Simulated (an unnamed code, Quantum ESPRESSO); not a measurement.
# CaS (Oldhamite): third-order response, part 3 of 3

Wanted: vibrational spectra of CaS (Oldhamite) from linear and non-linear response.

Quantum ESPRESSO 8.0 development, patched; DFT LDA, scalar-relativistic, plane waves, PseudoDojo norm-conserving pseudopotentials.

So far. Step 5 (Zone-centre response): The acoustic modes at Γ come out as far as 1.1 cm⁻¹ from zero, where they should vanish, a small numerical error; the Born charges miss their sum rule by 0.0032 e, which is good. Step 6 (Zone-centre analysis): The rule moves no optical mode by more than 0.1 cm⁻¹. The relaxed cell has a = 5.562 Å (conventional setting).

The database entry behind the starting cell differs from later determinations by our own check (0.1 to 0.3 % short, probably kX units), so it need not match the best structure at ambient conditions.

### 8. Sum rules set otherwise (asr crystal)

The rule can be imposed in more than one way; the choices should agree where the raw error is small.

Input file dynmat.in:

```
&INPUT
  fildyn = 'g.dyn'
  asr    = 'crystal'
  fileig = 'dynmat.eig'
  lperm  = .true.
/
```

The run is started by

```
> dynmat.x -in dynmat.in > dynmat.out
```

The log of the run:

```text
[banner, memory and clock lines left out]
Program DYNMAT v.8.0dev

     Reading Dynamical Matrix from file g.dyn
     ...Force constants read
     ...epsilon and Z* read
     ...Raman cross sections read
     Acoustic Sum Rule: || Z*(ASR) - Z*(orig)|| =    3.887713E-03
     Acoustic Sum Rule: ||dyn(ASR) - dyn(orig)||=    1.266245E-05
     A direction for q was not specified:TO-LO splitting will be absent

     Polarizability (A^3 units)
     multiply by 0.404148 for Clausius-Mossotti correction (not under assume_isolated = 'mt')
        15.142218    0.000000    0.000000
         0.000000   15.142218   -0.000000
        -0.000000    0.000000   15.142218

     IR activities are in (D/A)^2/amu units

# mode   [cm-1]    [THz]      IR
    1     -0.00   -0.0000    0.0000
    2     -0.00   -0.0000    0.0000
    3      0.00    0.0000    0.0000
    4    242.58    7.2724    7.2067
    5    242.58    7.2724    7.2067
    6    242.58    7.2724    7.2067

Electronic dielectric permittivity tensor (relative, adimensional)
         5.423025    0.000000    0.000000
         0.000000    5.423025   -0.000000
        -0.000000    0.000000    5.423025

 ... with zone-center polar mode contributions
        11.494572   -0.000000    0.000000
        -0.000000   11.494572   -0.000000
         0.000000   -0.000000   11.494572
```

Read from the output:

```
mean static dielectric constant : 11.49
```

Zone-centre frequencies as printed; negative means imaginary. Modes:

| mode | frequency (cm⁻¹) |
| --- | --- |
| 1 | 0 |
| 2 | 0 |
| 3 | 0 |
| 4 | 242.6 |
| 5 | 242.6 |
| 6 | 242.6 |

Against the first rule no mode moves by more than 0.1 cm⁻¹.

### 9. The LO-TO splitting (1 0 0)

A longitudinal polar mode sets up a macroscopic field that stiffens it; the term hangs on the direction from which q goes to zero.

Input file dynmat.in:

```
&INPUT
  fildyn = 'g.dyn'
  asr    = 'simple'
  fileig = 'dynmat.eig'
  q(1)   = 1.0
  q(2)   = 0.0
  q(3)   = 0.0
/
```

The run is started by

```
> dynmat.x -in dynmat.in > dynmat.out
```

The log of the run:

```text
[banner, memory and clock lines left out]
Program DYNMAT v.8.0dev

     Reading Dynamical Matrix from file g.dyn
     ...Force constants read
     ...epsilon and Z* read
     ...Raman cross sections read

     Polarizability (A^3 units)
     multiply by 0.404148 for Clausius-Mossotti correction (not under assume_isolated = 'mt')
        15.142218    0.000000    0.000000
         0.000000   15.142218   -0.000000
        -0.000000    0.000000   15.142218

     IR activities are in (D/A)^2/amu units

# mode   [cm-1]    [THz]      IR
    1     -0.00   -0.0000    0.0000
    2     -0.00   -0.0000    0.0000
    3      0.00    0.0000    0.0000
    4    242.58    7.2725    7.2067
    5    242.58    7.2725    7.2067
    6    353.17   10.5878    7.2067
```

This step gave:

* highest mode moved by the LO-TO term: 353.2 cm⁻¹

Zone-centre frequencies as printed; negative means imaginary. Modes:

| mode | frequency (cm⁻¹) |
| --- | --- |
| 1 | 0 |
| 2 | 0 |
| 3 | 0 |
| 4 | 242.6 |
| 5 | 242.6 |
| 6 | 353.2 |

The field moves one mode, from 243 to 353 cm⁻¹; the others stay.

### 10. Cross-check with the unnamed code

A second program on the same cell, potentials, cutoff and meshes tests the implementation of the phonon response, not its convergence. Its field response is summed in its own way. Its k mesh is centred on Γ.

This step: DFT LDA, scalar-relativistic, plane waves, PseudoDojo norm-conserving pseudopotentials (unnamed code).

Input file input.yaml:

```yaml
crystal:
  lattice:
    - [-2.7811003947, 0.0, 2.7811003947]
    - [0.0, 2.7811003947, 2.7811003947]
    - [-2.7811003947, 2.7811003947, 0.0]
  atoms:
    - { symbol: Ca, position: [0.0, 0.0, 0.0] }
    - { symbol: S, position: [0.5, 0.5, 0.5] }
kpoints:
  mp_grid: { grid: [8, 8, 8] }
hamiltonian:
  xc: lda
  pseudopotentials: { kind: nc, accuracy: standard }
scf:
  occupations: { method: fixed }
output:
  eigenvalues: true
basis:
  ecutwfc: 979.61
phonons:
  method: dfpt
  dielectric: true
  rigid_motions: translations
  raman: true
```

The run is started by

```
> dft run input.yaml --threads 2 --pin off --max-ram 4096MiB --backend cpu --events-out ev --progress --plain --runs-dir out
```

The log of the run:

```text
Engine: dft, x86_64-unknown-linux-gnu
Pseudopotentials: kind: nc
Pseudopotential: Ca, nc, valence charge 10, recommended cutoff 979.609905 eV (normal), Ca.nc.paw (PseudoDojo's, or run here from an input of PseudoDojo's; its table is named by hamiltonian.pseudopotentials.accuracy)
Pseudopotential: S, nc, valence charge 6, recommended cutoff 734.707429 eV (normal), S.nc.paw (PseudoDojo's, or run here from an input of PseudoDojo's; its table is named by hamiltonian.pseudopotentials.accuracy)
Functional definition: SPW92
  exchange = slater_x
  correlation = pw_c
Crystal: 2 atoms, lattice volume = 43.021 Å³
Basis set: ecut = 979.61 eV, 2975 PW (Γ), exchange–correlation on 90×90×90 points (8 copies of the dense FFT grid, shifted against one another)
Bands: 12, of which v1, the nominal top of the filled ones, is band 8 counted from 1 (7 counted from 0)
Symmetry: 48 space group operations
k-points: 59 of 512 (irreducible under 8 space group operations, time reversal used)
Non-local potential: Ca, projectors of the file, l = 0: 2, l = 1: 2, l = 2: 2
Non-local potential: S, projectors of the file, l = 0: 2, l = 1: 2, l = 2: 2
Initial density: superposition of atomic densities (chi_scale 0.1, normalization cell, long waves kept (reshape's long-wave potential 0.00 eV rms))
Initial wavefunctions: pseudopotential atomic-orbital guess
Functional: x = slater, c = lda
SCF iter   1: F=—  HF=-1358.223827 eV  |F-HF|=—  |Δ(HF+E_count)|=         —  Δρ=4.11e-2  dr2=9.38e-1  ethr=3.10e-3  ⟨swp⟩=6.7  Hψ=4885  notcnv=0  defer=78
preconditioner: auto → none  [insulator: Δε(μ)=1.384 eV  Ē_g=8.463 eV  n_scr=14 (ndim 8)  ℏωp=16.0 eV  f_vac=0.000  ε∞_Penn≈4.6]
SCF iter   2: F=—  HF=-1357.878594 eV  |F-HF|=—  |Δ(HF+E_count)|=   3.45e-1  Δρ=1.45e-2  dr2=1.15e-1  ethr=3.10e-3  ⟨swp⟩=3.7  Hψ=2143  notcnv=0  defer=73
SCF iter   3: F=—  HF=-1357.851737 eV  |F-HF|=—  |Δ(HF+E_count)|=   2.69e-2  Δρ=6.15e-3  dr2=1.19e-2  ethr=7.19e-4  ⟨swp⟩=2.6  Hψ=1088  notcnv=0  defer=97
SCF iter   4: F=—  HF=-1357.850231 eV  |F-HF|=—  |Δ(HF+E_count)|=   1.51e-3  Δρ=2.13e-3  dr2=1.79e-3  ethr=7.43e-5  ⟨swp⟩=3.1  Hψ=960  notcnv=0  defer=112
SCF iter   5: F=—  HF=-1357.849996 eV  |F-HF|=—  |Δ(HF+E_count)|=   2.35e-4  Δρ=3.14e-4  dr2=3.40e-5  ethr=1.12e-5  ⟨swp⟩=4.0  Hψ=1349  notcnv=0  defer=112
SCF iter   6: F=—  HF=-1357.850000 eV  |F-HF|=—  |Δ(HF+E_count)|=   3.90e-6  Δρ=2.55e-5  dr2=3.11e-7  ethr=2.13e-7  ⟨swp⟩=2.2  Hψ=1056  notcnv=0  defer=110
SCF iter   7: F=—  HF=-1357.850043 eV  |F-HF|=—  |Δ(HF+E_count)|=   4.31e-5  Δρ=1.76e-6  dr2=8.84e-10  ethr=1.95e-9  ⟨swp⟩=2.1  Hψ=1071  notcnv=0  defer=36
SCF iter   8: F=-1357.850043 eV  HF=-1357.850043 eV  |F-HF|=9.78e-12  |Δ(HF+E_count)|=  8.92e-10  Δρ=2.59e-7  dr2=1.76e-11  ethr=1.00e-12  ⟨swp⟩=13.2  Hψ=6890  notcnv=0
SCF 1 converged in 8 iterations: F = -1357.850043 eV  dr2 = 1.76e-11
DFPT response loops at Γ: preconditioner auto → none (the input reference at scf.mixing.eps_inf says where Resta's filter doesn't serve); β = 0.50; Broyden in place of MSR1
── the response to a field inside a basis, on 10×10×10 k-points: an SCF that follows is theirs, and a resumed run solves both again ──
Bands: 9, of which v1, the nominal top of the filled ones, is band 8 counted from 1 (7 counted from 0)
k-points: 110 of 1000 (irreducible under 12 space group operations)
Initial density: handed on by an earlier stage of this run
Initial wavefunctions: pseudopotential atomic-orbital guess (no wavefunctions were taken with the density)
Eigensolver: Dense (110 Hₖ)
SCF iter   1: F=—  HF=-1357.848657 eV  |F-HF|=—  |Δ(HF+E_count)|=         —  Δρ=3.89e-5  dr2=1.07e-7  ethr=1.00e-1
preconditioner: auto → none  [insulator: Δε(μ)=2.115 eV  Ē_g=14.717 eV  n_scr=14 (ndim 8)  ℏωp=21.2 eV  f_vac=0.000  ε∞_Penn≈3.1]
SCF iter   2: F=—  HF=-1357.848657 eV  |F-HF|=—  |Δ(HF+E_count)|=   1.16e-7  Δρ=1.93e-5  dr2=2.11e-8  ethr=6.71e-10
SCF iter   3: F=—  HF=-1357.848657 eV  |F-HF|=—  |Δ(HF+E_count)|=   3.81e-8  Δρ=6.51e-6  dr2=4.45e-9  ethr=1.32e-10
SCF iter   4: F=-1357.848657 eV  HF=-1357.848657 eV  |F-HF|=6.82e-13  |Δ(HF+E_count)|=   3.69e-9  Δρ=1.48e-7  dr2=2.48e-12  ethr=2.78e-11
SCF 1 converged in 4 iterations: F = -1357.848657 eV  dr2 = 2.48e-12
DFPT response loops at Γ: mixed as the last ones told, above
DFPT response loops at Γ: mixed as the last ones told, above
SCF converged after 8 iterations
Free energy (F): -1357.850043 eV
Harris-Foulkes:  -1357.850043 eV  (|F-HF|=9.78e-12)
Internal energy: -1357.850043 eV  (E = F + TS)
E sigma→0 (E₀):  -1357.850043 eV
Fermi energy:    6.577929 eV
--- Per-component energies (eV) ---
  E_band       = -122.999811
  E_kinetic    = 469.266827
  E_local      = -938.046493  (includes V_loc(G=0)·N_el)
  E_nonlocal   = 127.293738
  E_hartree    = 246.329082
  E_xc         = -286.300461
  E_vxc        = -274.172016  (∫ρ·V_xc dr)
  E_ewald      = -976.392736
  E_smearing   = -0.000000  (= −TS)
  E_closure    = -0.000000  (closes the sum)
  Σ components = -1357.850043   (vs F -1357.850043, Δ=0.00e0)
--- Band table (eV; the first three rows and the last of 59) ---
  k-point 0: bands = [... 4 lower, -4.9680, 6.5779, 6.5779, 6.5779, 10.5151, 10.5151, 10.5151, 10.9112]
  k-point 1: bands = [... 4 lower, -4.8365, 5.8431, 6.3068, 6.3068, 10.5585, 10.7688, 10.7688, 11.6826]
  k-point 2: bands = [... 4 lower, -4.5018, 4.5596, 5.7899, 5.7899, 10.7089, 11.4088, 11.4088, 12.8286]
  k-point 58: bands = [... 4 lower, -4.2531, 4.1176, 5.7092, 5.7092, 8.5511, 12.1576, 12.6935, 13.4656]
--- Phonons (Γ-DFPT): 2 representative perturbations + reference, on 59 of 512 k-points (Σ response iterations 6) ---
  k mesh reduced under 8 symmetry operations, with k and −k counted as one. Each operation leaves every solved perturbation unchanged. A smaller set is not considered because the run solves the response to a homogeneous field
  ASR residual: 5.140e-4 → 0.000e0 eV/Å²; symmetrization residual: 3.042e-6 eV/Å²
  ASR residual per site (eV/Å²): 5.14e-4 1.62e-4
  Γ frequencies (cm⁻¹): 0.00 0.00 0.00 242.59 242.59 242.59
  ε∞ (high-frequency dielectric tensor):
        5.401948    -0.000000    -0.000000
       -0.000000     5.401948     0.000000
       -0.000000     0.000000     5.401948
  ε⁰ (static dielectric tensor: ions relaxed, cell fixed):
       11.450964     0.000000    -0.000000
        0.000000    11.450964     0.000000
       -0.000000     0.000000    11.450964
  ε⁰ − ε∞ (ionic part):
        6.049016     0.000000     0.000000
        0.000000     6.049016     0.000000
        0.000000     0.000000     6.049016
  softest optical mode at Γ: 242.59 cm⁻¹; the repairs (sum rule, projections) moved no ω² at Γ by more than (1.91 cm⁻¹)²
  Born effective charges Z* (e; rows j = field, columns β = displacement):
    site 0:
         2.35452    0.00000    0.00000
         0.00000    2.35452   -0.00000
         0.00000   -0.00000    2.35452
    site 1:
        -2.35452   -0.00000   -0.00000
        -0.00000   -2.35452    0.00000
        -0.00000    0.00000   -2.35452
  Z* charge neutrality: 3.956e-5 e pre-enforcement
  solved inside a basis spanned on kpoints, on 10×10×10 k-points: ε∞ is read to err by 1.3e-2, Z* by 1.0e-2 e (field_mesh: kpoints solves on kpoints); Z* is corrected for what the basis lacks
  Raman tensors (in the event stream and the table raman_tensors.tsv): an entry may err by 6.0e-4 Å², one of the second-order susceptibility by 1.6e-19 pm/V (basis, points and sum rule); their sum over the sites missed zero by 5.753e-21 Å² ahead of its enforcement
  optical modes at Γ without the LO–TO term, one row a degenerate level:
      ω (cm⁻¹)  modes    IR ((D/Å)²/amu)  static Raman (Å⁴/amu)  depolarisation
        242.59      3            21.5418                 0.0000               —
  optical modes at Γ + LO–TO along q̂ = [1.0000, 0.0000, 0.0000]:
      ω (cm⁻¹)  modes    IR ((D/Å)²/amu)  static Raman (Å⁴/amu)  depolarisation
        242.59      2            14.3612                 0.0000               —
        353.20      1             7.1806                 0.0000               —
  optical modes at Γ + LO–TO along q̂ = [0.0000, 1.0000, 0.0000]:
      ω (cm⁻¹)  modes    IR ((D/Å)²/amu)  static Raman (Å⁴/amu)  depolarisation
        242.59      2            14.3612                 0.0000               —
        353.20      1             7.1806                 0.0000               —
  optical modes at Γ + LO–TO along q̂ = [0.0000, 0.0000, 1.0000]:
      ω (cm⁻¹)  modes    IR ((D/Å)²/amu)  static Raman (Å⁴/amu)  depolarisation
        242.59      2            14.3612                 0.0000               —
        353.20      1             7.1806                 0.0000               —
```

Run time: 2.2 min. Hardware: 2 threads; peak memory 1 GiB.

Read from the output:

```
sum-rule residual before enforcement             : 5.14e-4 eV/Å²
miss of the charge sum rule                      : 3.96e-5 e
estimated error of the dielectric tensor         : 0.01337
estimated error of the Born charges              : 0.01044 e
mean high-frequency dielectric constant          : 5.402
largest Born charge in size (third of the trace) : 2.354 e
mean static dielectric constant                  : 11.45
```

Transverse modes. Infrared lines, with heights relative to the strongest:

| position (cm⁻¹) | label | IR intensity ((D/Å)²/amu), degenerate modes summed, relative |
| --- | --- | --- |
| 243 | T1u | 100 |

### 11. Side by side: QE PseudoDojo and the unnamed code, PseudoDojo

Numbers from this step:

- root-mean-square difference: 0.01 cm⁻¹
- largest difference: 0.01 cm⁻¹

Frequencies side by side, by row:

| q (reciprocal lattice) | mode | QE PseudoDojo (cm⁻¹) | unnamed code, PseudoDojo (cm⁻¹) |
| --- | --- | --- | --- |
| 0 0 0 | 1 | 0 | 0 |
| 0 0 0 | 2 | 0 | 0 |
| 0 0 0 | 3 | 0 | 0 |
| 0 0 0 | 4 | 242.6 | 242.6 |
| 0 0 0 | 5 | 242.6 | 242.6 |
| 0 0 0 | 6 | 242.6 | 242.6 |

The two runs side by side. Further quantities:

| quantity | QE PseudoDojo | unnamed code, PseudoDojo |
| --- | --- | --- |
| mean ε∞ | 5.423 | 5.402 |
| largest Born charge in size (e; the first before, the second after the charge sum rule) | 2.36 | 2.354 |
| summed IR intensity ((D/Å)²/amu) | 21.62 | 21.54 |

At the zone centre the largest difference (acoustic modes at Γ apart) is 0.004 % of the highest mode.

### 12. Results

- space group after relaxation: Fm-3m
- volume per atom: 21.5 Å³
- gap on the k-mesh: 1.97 eV
- highest optical zone-centre mode (no LO-TO term): 242.6 cm⁻¹
- highest mode moved by the LO-TO term: 353.2 cm⁻¹
- mean high-frequency dielectric constant: 5.42
- largest Born charge in size (third of the trace): 2.36 e
- mean static dielectric constant: 11.5
- imaginary optical modes at the zone centre (no q mesh in this session): none
- largest difference from the unnamed code, PseudoDojo: 0.01 cm⁻¹

No mode is Raman active in this structure; the strongest infrared line lies at 243 cm⁻¹. At the LDA level the optical modes of CaS (Oldhamite) at the zone centre (no LO-TO term) lie at 243 cm⁻¹. Along the directions run, the highest mode that the macroscopic field moves lies at 353 cm⁻¹. Lattice motion raises the mean dielectric constant from 5.423 to 11.49. The Born charge of S is -2.360 e against a formal charge of -2, somewhat above it. The Lyddane-Sachs-Teller relation holds: (ωLO/ωTO)² is 2.12 and ε₀/ε∞ is 2.12. QE PseudoDojo and the unnamed code, PseudoDojo agree to 0.01 cm⁻¹ (0.004 % of the highest mode compared) on all solved modes but the acoustic ones at Γ, without the LO-TO term. These are harmonic frequencies at zero temperature: anharmonic shifts and linewidths and thermal expansion are left out. The build is a development version in which the Raman tensors of release 7.5 are mended; dynmat.x leaves out the electro-optic term of LO lines.

[Host names and launcher messages were left out of these logs when they were recorded.]

[Logs are printed without paths, hosts, clocks, repeated set-up lines and the standing remarks that a program may print on its own settings, such as how far it seeks lower states.]

[Hosts, paths, dates, database ids (printed as entryN), source tags and the programs' standing remarks are cut or masked in the printed files.]
